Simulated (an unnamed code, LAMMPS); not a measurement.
**What do other settings change for liquid 1,3,5-triphenylbenzene at 473 K (126 atoms)?**

Density of this cell: 1.03 g/cm³. The cell holds 126 atoms: 72 C and 54 H. Cell: a = 11.401 Å, b = 11.401 Å, c = 11.401 Å, α = 90.0°, β = 90.0°, γ = 90.0°. 3 1,3,5-triphenylbenzene placed at random, at 1.03 g/cm³; overlaps pushed apart, then 10 ps at 573 K with MMFF94 bonds, angles, torsions, charges and radii (Halgren, J. Comput. Chem. 17, 490 (1996)) in harmonic and 12-6 forms. Snapshot after 20 ps at 473 K and fixed volume.

Geometry: as in the input.

Reference run: Kohn-Sham DFT, PBE+D4, PAW (set soft_2), plane waves (unnamed code), cutoff 420 eV, Γ point, fixed occupations.

| Quantity | Value |
| --- | --- |
| r.m.s. force component | 1.246 eV/Å |
| pressure | 2.256 GPa |
| gap (highest filled to lowest empty level) | 3.075 eV |
| SCF cycles | 9 |
| time | 37 s on 4 threads of Arm Neoverse N1, shared host |

**Question.** The same geometry is run again with each of these changes. How far do the results move, and how long does each run take?
- own harder PAW set (820 eV)
- support functions medium
- cutoff 350 eV
- functional r2SCAN+D4 (500 eV)
- basis.precision = "f64", scf.eigensolver.kind = "davidson" and scf.lower_state_search = "off"

Each row is set against the plane-wave reference (Kohn-Sham DFT, PBE+D4, PAW (set soft_2), plane waves; r.m.s. force component 1.25 eV/Å). Energies are set beside the reference only for runs with its functional, potentials and electron count. The program adds a Pulay correction for the finite basis to its stress, so pressure follows the cutoff otherwise than in a code without one. Times are for 4 threads of Arm Neoverse N1, shared host. The reference's time includes ELF and grids, which some other runs skip.

| run | Δ force, r.m.s. (meV/Å) | share of r.m.s. force (%) | Δ energy (meV/atom) | Δ pressure (GPa) | Δ gap (eV) | cycles | time | host memory (GiB) |
| --- | --- | --- | --- | --- | --- | --- | --- | --- |
| reference | - | - | - | - | - | 9 | 37 s | 1.5 |
| own harder PAW set (820 eV) | 4.35 | 0.349 | - | -0.0292 | -0.0011 | 12 | 88 s | 3.5 |
| support functions medium | 4.43 | 0.356 | -3.52 | -0.0232 | -3.0e-4 | 12 | 2.7 min | 2.1 |
| cutoff 350 eV | 17.1 | 1.37 | 19.0 | 0.152 | 0.0011 | 9 | 27 s | 1.2 |
| functional r2SCAN+D4 (500 eV) | 105 | 8.45 | - | -1.57 | 0.213 | 9 | 92 s | 3.9 |
| basis.precision = "f64", scf.eigensolver.kind = "davidson" and scf.lower_state_search = "off" | 0.017 | 0.0014 | 0 | 0 | 0 | 9 | 69 s | 1.6 |

Among the changes of functional, dispersion, potentials or spin set against this reference, functional r2SCAN+D4 (500 eV) moves the forces most, by 105 meV/Å r.m.s. (8.4 %). Among numerical settings the force difference runs from 0.017 meV/Å (basis.precision = "f64", scf.eigensolver.kind = "davidson" and scf.lower_state_search = "off") to 17 meV/Å (cutoff 350 eV). At 126 atoms the run with support functions medium takes roughly 4.4 times the time of plane waves (whose run also made extra analyses, so the like-for-like ratio is larger), in 12 SCF cycles against 9. Differences between support functions and plane waves include what basis error the plane-wave run still has. 

[Hosts, paths, dates, database ids (printed as entryN), source tags and the programs' standing remarks are cut or masked in the printed files.]

[The MMFF94 radii named for the starting cell were scaled by 0.96; in molecules described by MMFF94, hydrogen bound to N, O or S took a small fixed 12-6 site in their place.]
